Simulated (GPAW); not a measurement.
# K: what the settings do to the optical spectrum

Aim: to see which settings the spectrum of K depends on, and what each costs. The cell comes from an older database entry, whose edges can differ from later determinations, mostly by under a per cent.

Calculated with GPAW 26.7.0; DFT, PBE, plane-wave PAW (GPAW data sets), scalar-relativistic, RPA, optical limit.

The database entry behind the starting cell lists a temperature near 5 K, so it need not match the best structure at ambient conditions.

## (1) Set-up

The structure is cubic, space group Im-3m (No. 229). The conventional cell has a = 5.225 Å, b = 5.225 Å, c = 5.225 Å, α = 90.00°, β = 90.00°, γ = 90.00°. Nearest to K lie 8 K at 4.52 Å.

Coordinates:

```cif
data_structure
_symmetry_space_group_name_H-M 'P 1'
_symmetry_Int_Tables_number 1
_cell_length_a 4.5250
_cell_length_b 4.5250
_cell_length_c 4.5250
_cell_angle_alpha 109.471
_cell_angle_beta 109.471
_cell_angle_gamma 109.471
_cell_volume 71.32
loop_
_atom_site_label
_atom_site_type_symbol
_atom_site_fract_x
_atom_site_fract_y
_atom_site_fract_z
_atom_site_occupancy
K1 K 0.00000 0.00000 0.00000 1
```

## (2) Ground state

First the ground state: is it a metal or has it a gap?

This step: DFT, PBE, plane-wave PAW (GPAW data sets), scalar-relativistic, ground state (GPAW 26.7.0).

Contents of gs.py:

```python
from ase import Atoms
from ase.dft.bandgap import bandgap
from gpaw import GPAW, PW, FermiDirac

atoms = Atoms(['K'],
              cell=[[-2.612500000000, 2.612500000000, 2.612500000000],
                    [2.612500000000, -2.612500000000, 2.612500000000],
                    [2.612500000000, 2.612500000000, -2.612500000000]],
              scaled_positions=[[0.000000000000, 0.000000000000, 0.000000000000]],
              pbc=[True, True, True])
atoms.calc = GPAW(mode=PW(500), xc='PBE', kpts={'size': (6, 6, 6), 'gamma': True},
                  occupations=FermiDirac(0.05), maxiter=150, txt='gs.txt')
print('energy (eV)', atoms.get_potential_energy())
print('Fermi level (eV)', atoms.calc.get_fermi_level())
print('valence electrons', atoms.calc.get_number_of_electrons())
print('gap (eV)', bandgap(atoms.calc, output=None)[0])
print('direct gap (eV)', bandgap(atoms.calc, direct=True, output=None)[0])
atoms.calc.write('gs.gpw')
```

Run with:

```sh
OMP_NUM_THREADS=1 python gs.py
```

Numbers of over 12 decimals in the logs are rounded to 6 here.

The log of the run:

```text
__  _  _
 | _ |_)|_||  |
 |__||  | ||/\| - 26.7.0

Versions:
  Python: 3.12.14
  ASE:    3.29.0
  Numpy:  2.5.5
  Scipy:  1.18.1
  Libxc:  7.0.0

Input parameters:
  mode=PW(ecut=500.0),
  kpts=MonkhorstPack(size=(6, 6, 6), gamma=True),
  maxiter=150,
  occupations=Occupations(name='fermi-dirac', width=0.05, fixmagmom=False),
  xc=XC(name='PBE')

Diagonalizing LCAO Hamiltonian
Converting LCAO to pw mode

       K

[...]
Fermi level: 1.133
Eigenvalues  # (at kpt = [0.000, 0.000, 0.000])
| band index |      eig [eV] | occ [0-2] |
|          0 |       -30.974 |     2.000 |
|          1 |       -14.455 |     2.000 |
|          2 |       -14.455 |     2.000 |
|          3 |       -14.455 |     2.000 |
|          4 |        -1.085 |     2.000 |

No gap
No difference between direct/indirect transitions

--- standard output ---
energy (eV) -1.197852
Fermi level (eV) 1.132720
valence electrons 9.0
gap (eV) 0.0
direct gap (eV) 0.0
[key lines of the parts left out:]
Converged in 8 steps
Free energy:      -1.205564
dipole moment: (-9.529204, -9.529204, -9.529204)  # |e|*Ang
```

The job ended after 4.6 s (1 thread of Arm Neoverse V1, shared host; peak memory 0.13 GiB).

This step gave:

- energy: -1.198 eV
- Fermi energy: 1.133 eV
- electrons: 9

There are states at the Fermi level within the smearing, so the occupations stay smeared and the carriers get a Drude term.

## (3) Bands for the response

At the fixed density, many empty bands are solved on the mesh of the response, since the spectrum sums over them.

This step: DFT, PBE, plane-wave PAW (GPAW data sets), scalar-relativistic, bands at fixed density (GPAW 26.7.0).

Contents of nscf.py:

```python
from ase.dft.bandgap import bandgap
from gpaw import GPAW, FermiDirac

calc = GPAW('gs.gpw').fixed_density(kpts={'size': (16, 16, 16), 'gamma': True}, nbands=46, convergence={'bands': 40},
                                    occupations=FermiDirac(0.05), txt='nscf.txt')
print('gap (eV)', bandgap(calc, output=None)[0])
print('direct gap (eV)', bandgap(calc, direct=True, output=None)[0])
print('top band over the Fermi level (eV)', min(calc.get_eigenvalues(kpt=k)[39] for k in range(len(calc.get_ibz_k_points()))) - calc.get_fermi_level())
calc.write('full.gpw', mode='all')
```

Run with:

```sh
OMP_NUM_THREADS=1 python nscf.py
```

The log of the run:

```text
Diagonalizing LCAO Hamiltonian
Converting LCAO to pw mode
convergence criteria:
- Maximum integral of absolute [eigenst]ate change: 4e-08 eV^2 / valence electron
maximum number of iterations: 150

SCF iterations
|iter     |      energy | eigst |  dens |
|iter:   1||             | +4.06 |       |
|iter:   2||             | +2.74 |       |
|iter:   3||             | +1.61 |       |
[...]
|iter:  11||             | -6.44 |       |
|iter:  12||             | -7.07 |       |
|iter:  13||             | -7.58c|       |
SCF steps: 13
  __  _  _
 | _ |_)|_||  |
 |__||  | ||/\| - 26.7.0

Versions:
  Python: 3.12.14
  ASE:    3.29.0
  Numpy:  2.5.5
  Scipy:  1.18.1
  Libxc:  7.0.0

Input parameters:
  mode=PW(ecut=500.0),
  convergence={'bands': 40},
  gpts=array([24, 24, 24]),
  kpts=MonkhorstPack(size=(16, 16, 16), gamma=True),
  maxiter=150,
  nbands=46,
  occupations=Occupations(name='fermi-dirac', width=0.05, fixmagmom=False),
  parallel={},
  xc=XC(name='PBE')

--- standard output ---
gap (eV) 0.0
direct gap (eV) 0.0
top band over the Fermi level (eV) 27.795767
```

Run time: 4.3 min. Hardware: 1 thread; peak memory 0.37 GiB.

## (4) Dielectric function, RPA

Local fields let the induced charge screen the field inside the cell, which as a rule lowers ε, most along directions where the density is uneven.

This step: DFT, PBE, plane-wave PAW (GPAW data sets), scalar-relativistic, RPA, optical limit (GPAW 26.7.0).

Contents of df.py:

```python
from gpaw.response.df import DielectricFunction

df = DielectricFunction('full.gpw', frequencies={'type': 'nonlinear', 'domega0': 0.03, 'omega2': 8},
                        ecut=30,
                        eta=0.2,
                        nbands=40,
                        rate=0.03,
                        txt='df.txt')
for direction in ['x']:
    df.get_dielectric_function(xc='RPA', direction=direction, filename=f'df_{direction}.csv')
```

Run with:

```sh
OMP_NUM_THREADS=1 python df.py
```

The log of the run:

```text
Using integrator: PointIntegrator
NonLinearFrequencyDescriptor(from 0.000 to 64.253 eV, 496 points)
Nonperiodic BCs:  [False False False]
Using integrator: PointIntegrator
NonLinearFrequencyDescriptor(from 0.000 to 64.253 eV, 496 points)
Nonperiodic BCs:  [False False False]
Using integrator: PointIntegrator

Calculating chi0 body with:
    Ground state adapter containing:
    Number of spins: 1
    Number of kpoints: 4096
    Number of irreducible kpoints: 145
    Number of completely occupied states: 4
    Number of partially occupied states: 6

[...]
Integral kind: spectral function wings

Calculating drude chi0 with:
    Number of frequency points:496
    Plasma frequency decay rate: 0.03 eV

    Ground state adapter containing:
    Number of spins: 1
    Number of kpoints: 4096
    Number of irreducible kpoints: 145
    Number of completely occupied states: 4
    Number of partially occupied states: 6

Symmetries of q_c:
    Direct symmetries (Uq -> q): 48
    Indirect symmetries (TUq -> q): 0
In total 48 allowed symmetries.

145 groups of equivalent kpoints. 96.4599609375% reduction.

Integral kind: intraband
Plasma frequency:
[[4.17-0.j 0.  +0.j 0.  +0.j]
 [0.  +0.j 4.17-0.j 0.  -0.j]
 [0.  +0.j 0.  -0.j 4.17-0.j]]
```

It took 29 s on 1 thread; peak memory 0.2 GiB.

This step gave:

```
main peak of the optical conductivity above 1 eV, first axis : 18.92 eV
centre of weight of the strongest loss peak in the window    : 3.714 eV
```

Table of Im ε, E ∥ x by photon energy; read off at these points:

```csv
photon energy (eV),"Im ε, E ∥ x"
0.5,8.33
1.0,1.10
1.5,0.404
2.0,0.246
2.5,0.162
3.0,0.115
3.5,0.0899
4.0,0.0820
4.5,0.0943
5.0,0.141
5.5,0.149
6.0,0.177
6.5,0.203
7.0,0.218
7.5,0.191
8.0,0.166
8.5,0.121
9.0,0.0877
9.5,0.0682
10.0,0.0455
10.5,0.0360
11.0,0.0271
11.5,0.0350
12.0,0.0291
12.5,0.0245
13.0,0.0164
13.5,0.0201
14.0,0.0209
14.5,0.0219
15.0,0.0247
15.5,0.0504
16.0,0.104
16.5,0.111
17.0,0.131
17.5,0.142
18.0,0.147
18.5,0.168
19.0,0.193
19.5,0.164
```

## (5) Local-field cutoff, 130 eV

Local fields come from the short-wavelength part of the response; the cutoff sets how many plane waves describe it.

Changes to df.py since step 4:

```diff
@@ -3,3 +3,3 @@
 df = DielectricFunction('full.gpw', frequencies={'type': 'nonlinear', 'domega0': 0.03, 'omega2': 8},
-                        ecut=30,
+                        ecut=130,
                         eta=0.2,
```

Run with:

```sh
OMP_NUM_THREADS=1 python df.py
```

The log of the run:

```text
Using integrator: PointIntegrator
NonLinearFrequencyDescriptor(from 0.000 to 64.253 eV, 496 points)
Nonperiodic BCs:  [False False False]
Using integrator: PointIntegrator
NonLinearFrequencyDescriptor(from 0.000 to 64.253 eV, 496 points)
Nonperiodic BCs:  [False False False]
Using integrator: PointIntegrator

Calculating chi0 body with:
    Ground state adapter containing:
    Number of spins: 1
    Number of kpoints: 4096
    Number of irreducible kpoints: 145
    Number of completely occupied states: 4
    Number of partially occupied states: 6

[...]
Integral kind: spectral function wings

Calculating drude chi0 with:
    Number of frequency points:496
    Plasma frequency decay rate: 0.03 eV

    Ground state adapter containing:
    Number of spins: 1
    Number of kpoints: 4096
    Number of irreducible kpoints: 145
    Number of completely occupied states: 4
    Number of partially occupied states: 6

Symmetries of q_c:
    Direct symmetries (Uq -> q): 48
    Indirect symmetries (TUq -> q): 0
In total 48 allowed symmetries.

145 groups of equivalent kpoints. 96.4599609375% reduction.

Integral kind: intraband
Plasma frequency:
[[4.17-0.j 0.  +0.j 0.  +0.j]
 [0.  +0.j 4.17-0.j 0.  -0.j]
 [0.  +0.j 0.  -0.j 4.17-0.j]]
```

Elapsed: 47 s, on 1 thread; peak memory 1.3 GiB.

Read-outs, printed or worked out from the files:

```
centre of weight of the strongest loss peak in the window : 3.761 eV
```

The runs together. The Im ε by photon energy; read off at these points:

```csv
photon energy (eV),base run,"local-field cutoff, 130 eV"
0.5,8.33,8.33
1.0,1.10,1.10
1.5,0.404,0.404
2.0,0.246,0.245
2.5,0.162,0.161
3.0,0.115,0.113
3.5,0.0899,0.0883
4.0,0.0820,0.0796
4.5,0.0943,0.0898
5.0,0.141,0.132
5.5,0.149,0.138
6.0,0.177,0.162
6.5,0.203,0.181
7.0,0.218,0.192
7.5,0.191,0.165
8.0,0.166,0.144
8.5,0.121,0.104
9.0,0.0877,0.0755
9.5,0.0682,0.0578
10.0,0.0455,0.0380
10.5,0.0360,0.0296
11.0,0.0271,0.0218
11.5,0.0350,0.0273
12.0,0.0291,0.0225
12.5,0.0245,0.0189
13.0,0.0164,0.0127
13.5,0.0201,0.0152
14.0,0.0209,0.0159
14.5,0.0219,0.0174
15.0,0.0247,0.0215
15.5,0.0504,0.0513
16.0,0.104,0.114
16.5,0.111,0.115
17.0,0.131,0.125
17.5,0.142,0.134
18.0,0.147,0.137
18.5,0.168,0.155
19.0,0.193,0.180
19.5,0.164,0.160
```

The centre of weight of the strongest loss peak goes from 3.71 to 3.76 eV, at about the same cost with the bands' step included (this step alone took 47 s, against 29 s).

## (6) Another setting tried

In this try the input is made faulty on purpose, to show what that does.

This step: DFT, PBE, plane-wave PAW (GPAW data sets), scalar-relativistic, linear-response TDDFT with the alda2 kernel, optical limit (GPAW 26.7.0).

Contents of df.py:

```python
from gpaw.response.df import DielectricFunction

df = DielectricFunction('full.gpw', frequencies={'type': 'nonlinear', 'domega0': 0.03, 'omega2': 8},
                        ecut=30,
                        eta=0.2,
                        nbands=40,
                        rate=0.03,
                        txt='df.txt')
for direction in ['x']:
    df.get_dielectric_function(xc='ALDA2', direction=direction, filename=f'df_{direction}.csv')
```

Run with:

```sh
OMP_NUM_THREADS=1 python df.py
```

The log of the run:

```text
Using integrator: PointIntegrator
NonLinearFrequencyDescriptor(from 0.000 to 64.253 eV, 496 points)
Nonperiodic BCs:  [False False False]
Using integrator: PointIntegrator
NonLinearFrequencyDescriptor(from 0.000 to 64.253 eV, 496 points)
Nonperiodic BCs:  [False False False]
Using integrator: PointIntegrator

Calculating chi0 body with:
    Ground state adapter containing:
    Number of spins: 1
    Number of kpoints: 4096
    Number of irreducible kpoints: 145
    Number of completely occupied states: 4
    Number of partially occupied states: 6

    Linear response parametrization:
    q_c: [0.0, 0.0, 0.0]
    Number of frequency points: 496
    Planewave cutoff: 30.0
    Number of bands: 40
    Number of planewaves: 19
    Broadening (eta): 0.2

Integrating chi0 body.

Symmetries of q_c:
    Direct symmetries (Uq -> q): 48
    Indirect symmetries (TUq -> q): 0
In total 48 allowed symmetries.

145 groups of equivalent kpoints. 96.4599609375% reduction.

Integral kind: spectral function

Calculating chi0 optical extensions with:
    Ground state adapter containing:
    Number of spins: 1
    Number of kpoints: 4096
    Number of irreducible kpoints: 145
    Number of completely occupied states: 4
    Number of partially occupied states: 6

    Linear response parametrization:
    Number of frequency points: 496
    Planewave cutoff: 30.0
    Number of bands: 40
    Number of planewaves: 19
    Broadening (eta): 0.2
Integrating chi0 head and wings.

Symmetries of q_c:
    Direct symmetries (Uq -> q): 48
    Indirect symmetries (TUq -> q): 0
In total 48 allowed symmetries.

145 groups of equivalent kpoints. 96.4599609375% reduction.

Integral kind: spectral function wings

Calculating drude chi0 with:
    Number of frequency points:496
    Plasma frequency decay rate: 0.03 eV

    Ground state adapter containing:
    Number of spins: 1
    Number of kpoints: 4096
    Number of irreducible kpoints: 145
    Number of completely occupied states: 4
    Number of partially occupied states: 6

Symmetries of q_c:
    Direct symmetries (Uq -> q): 48
    Indirect symmetries (TUq -> q): 0
In total 48 allowed symmetries.

145 groups of equivalent kpoints. 96.4599609375% reduction.

Integral kind: intraband
Plasma frequency:
[[4.17-0.j 0.  +0.j 0.  +0.j]
 [0.  +0.j 4.17-0.j 0.  -0.j]
 [0.  +0.j 0.  -0.j 4.17-0.j]]

--- standard output ---
[traceback left out]
AssertionError
```

The job ended after 28 s (1 thread; peak memory 0.2 GiB).

The run ended with an error.

The fault put into the input: a kernel that the program lacks.

The cure is a kernel that the program knows, such as RPA or ALDA.

## (7) ALDA kernel

The adiabatic LDA kernel adds short-range exchange and correlation to the response; in crystals it binds no excitons.

This step: DFT, PBE, plane-wave PAW (GPAW data sets), scalar-relativistic, linear-response TDDFT with the ALDA kernel, optical limit (GPAW 26.7.0).

Changes to df.py since step 6:

```diff
@@ -9,2 +9,2 @@
 for direction in ['x']:
-    df.get_dielectric_function(xc='ALDA2', direction=direction, filename=f'df_{direction}.csv')
+    df.get_dielectric_function(xc='ALDA', direction=direction, filename=f'df_{direction}.csv')
```

Run with:

```sh
OMP_NUM_THREADS=1 python df.py
```

The log of the run:

```text
Using integrator: PointIntegrator
NonLinearFrequencyDescriptor(from 0.000 to 64.253 eV, 496 points)
Nonperiodic BCs:  [False False False]
Using integrator: PointIntegrator
NonLinearFrequencyDescriptor(from 0.000 to 64.253 eV, 496 points)
Nonperiodic BCs:  [False False False]
Using integrator: PointIntegrator

Calculating chi0 body with:
    Ground state adapter containing:
    Number of spins: 1
    Number of kpoints: 4096
    Number of irreducible kpoints: 145
    Number of completely occupied states: 4
    Number of partially occupied states: 6

[...]
Integral kind: spectral function wings

Calculating drude chi0 with:
    Number of frequency points:496
    Plasma frequency decay rate: 0.03 eV

    Ground state adapter containing:
    Number of spins: 1
    Number of kpoints: 4096
    Number of irreducible kpoints: 145
    Number of completely occupied states: 4
    Number of partially occupied states: 6

Symmetries of q_c:
    Direct symmetries (Uq -> q): 48
    Indirect symmetries (TUq -> q): 0
In total 48 allowed symmetries.

145 groups of equivalent kpoints. 96.4599609375% reduction.

Integral kind: intraband
Plasma frequency:
[[4.17-0.j 0.  +0.j 0.  +0.j]
 [0.  +0.j 4.17-0.j 0.  -0.j]
 [0.  +0.j 0.  -0.j 4.17-0.j]]
```

Run time: 29 s. Hardware: 1 thread; peak memory 0.34 GiB.

This step gave:

| Property | Result |
| --- | --- |
| centre of weight of the strongest loss peak in the window | 3.643 eV |

The runs together. Im ε against photon energy; read off at these points:

```csv
photon energy (eV),base run,ALDA kernel
1,1.10,1.10
2,0.246,0.249
3,0.115,0.116
4,0.0820,0.0842
5,0.141,0.157
6,0.177,0.186
7,0.218,0.214
8,0.166,0.136
9,0.0877,0.0604
10,0.0455,0.0298
11,0.0271,0.0188
12,0.0291,0.0162
13,0.0164,0.0122
14,0.0209,0.0156
15,0.0247,0.0263
16,0.104,0.142
17,0.131,0.221
18,0.147,0.310
19,0.193,0.455
```

The centre of weight of the strongest loss peak goes from 3.71 to 3.64 eV, at about the same cost with the bands' step included (this step alone took 29 s, against 29 s).

## (8) Carrier damping, 0.4 eV

The Drude term's damping is changed.

This step: DFT, PBE, plane-wave PAW (GPAW data sets), scalar-relativistic, RPA, optical limit (GPAW 26.7.0).

Contents of df.py:

```python
from gpaw.response.df import DielectricFunction

df = DielectricFunction('full.gpw', frequencies={'type': 'nonlinear', 'domega0': 0.03, 'omega2': 8},
                        ecut=30,
                        eta=0.2,
                        nbands=40,
                        rate=0.4,
                        txt='df.txt')
for direction in ['x']:
    df.get_dielectric_function(xc='RPA', direction=direction, filename=f'df_{direction}.csv')
```

Run with:

```sh
OMP_NUM_THREADS=1 python df.py
```

The log of the run:

```text
Using integrator: PointIntegrator
NonLinearFrequencyDescriptor(from 0.000 to 64.253 eV, 496 points)
Nonperiodic BCs:  [False False False]
Using integrator: PointIntegrator
NonLinearFrequencyDescriptor(from 0.000 to 64.253 eV, 496 points)
Nonperiodic BCs:  [False False False]
Using integrator: PointIntegrator

Calculating chi0 body with:
    Ground state adapter containing:
    Number of spins: 1
    Number of kpoints: 4096
    Number of irreducible kpoints: 145
    Number of completely occupied states: 4
    Number of partially occupied states: 6

[...]
Integral kind: spectral function wings

Calculating drude chi0 with:
    Number of frequency points:496
    Plasma frequency decay rate: 0.4 eV

    Ground state adapter containing:
    Number of spins: 1
    Number of kpoints: 4096
    Number of irreducible kpoints: 145
    Number of completely occupied states: 4
    Number of partially occupied states: 6

Symmetries of q_c:
    Direct symmetries (Uq -> q): 48
    Indirect symmetries (TUq -> q): 0
In total 48 allowed symmetries.

145 groups of equivalent kpoints. 96.4599609375% reduction.

Integral kind: intraband
Plasma frequency:
[[4.17-0.j 0.  +0.j 0.  +0.j]
 [0.  +0.j 4.17-0.j 0.  -0.j]
 [0.  +0.j 0.  -0.j 4.17-0.j]]
```

The job ended after 29 s (1 thread; peak memory 0.2 GiB).

This step gave:

| Item | Value |
| --- | --- |
| centre of weight of the strongest loss peak in the window | 3.729 eV |

The runs together. Im ε against photon energy; read off at these points:

```csv
photon energy (eV),base run,"carrier damping, 0.4 eV"
0.5,8.33,-
1.0,1.10,-
1.5,0.404,3.69
2.0,0.246,1.72
2.5,0.162,0.942
3.0,0.115,0.573
3.5,0.0899,0.382
4.0,0.0820,0.279
4.5,0.0943,0.233
5.0,0.141,0.243
5.5,0.149,0.226
6.0,0.177,0.236
6.5,0.203,0.250
7.0,0.218,0.256
7.5,0.191,0.222
8.0,0.166,0.191
8.5,0.121,0.142
9.0,0.0877,0.105
9.5,0.0682,0.0832
10.0,0.0455,0.0583
10.5,0.0360,0.0471
11.0,0.0271,0.0367
11.5,0.0350,0.0434
12.0,0.0291,0.0365
12.5,0.0245,0.0310
13.0,0.0164,0.0223
13.5,0.0201,0.0253
14.0,0.0209,0.0256
14.5,0.0219,0.0261
15.0,0.0247,0.0285
15.5,0.0504,0.0539
16.0,0.104,0.107
16.5,0.111,0.114
17.0,0.131,0.134
17.5,0.142,0.145
18.0,0.147,0.149
18.5,0.168,0.170
19.0,0.193,0.195
19.5,0.164,0.166
```

The conductivity's main peak above 1 eV stays at 18.9 eV and the centre of weight of the strongest loss peak goes from 3.71 to 3.73 eV, at about the same cost with the bands' step included (this step alone took 29 s, against 29 s).

(Continued in part 2 of 2.)

[Machine, clock and banner lines and Python warnings are left out of the logs.]

[Logs are printed without paths, hosts, clocks, repeated set-up lines and the standing remarks that a program may print on its own settings, such as how far it seeks lower states.]

[Hosts, paths, dates, database ids (printed as entryN), source tags and the programs' standing remarks are cut or masked in the printed files.]
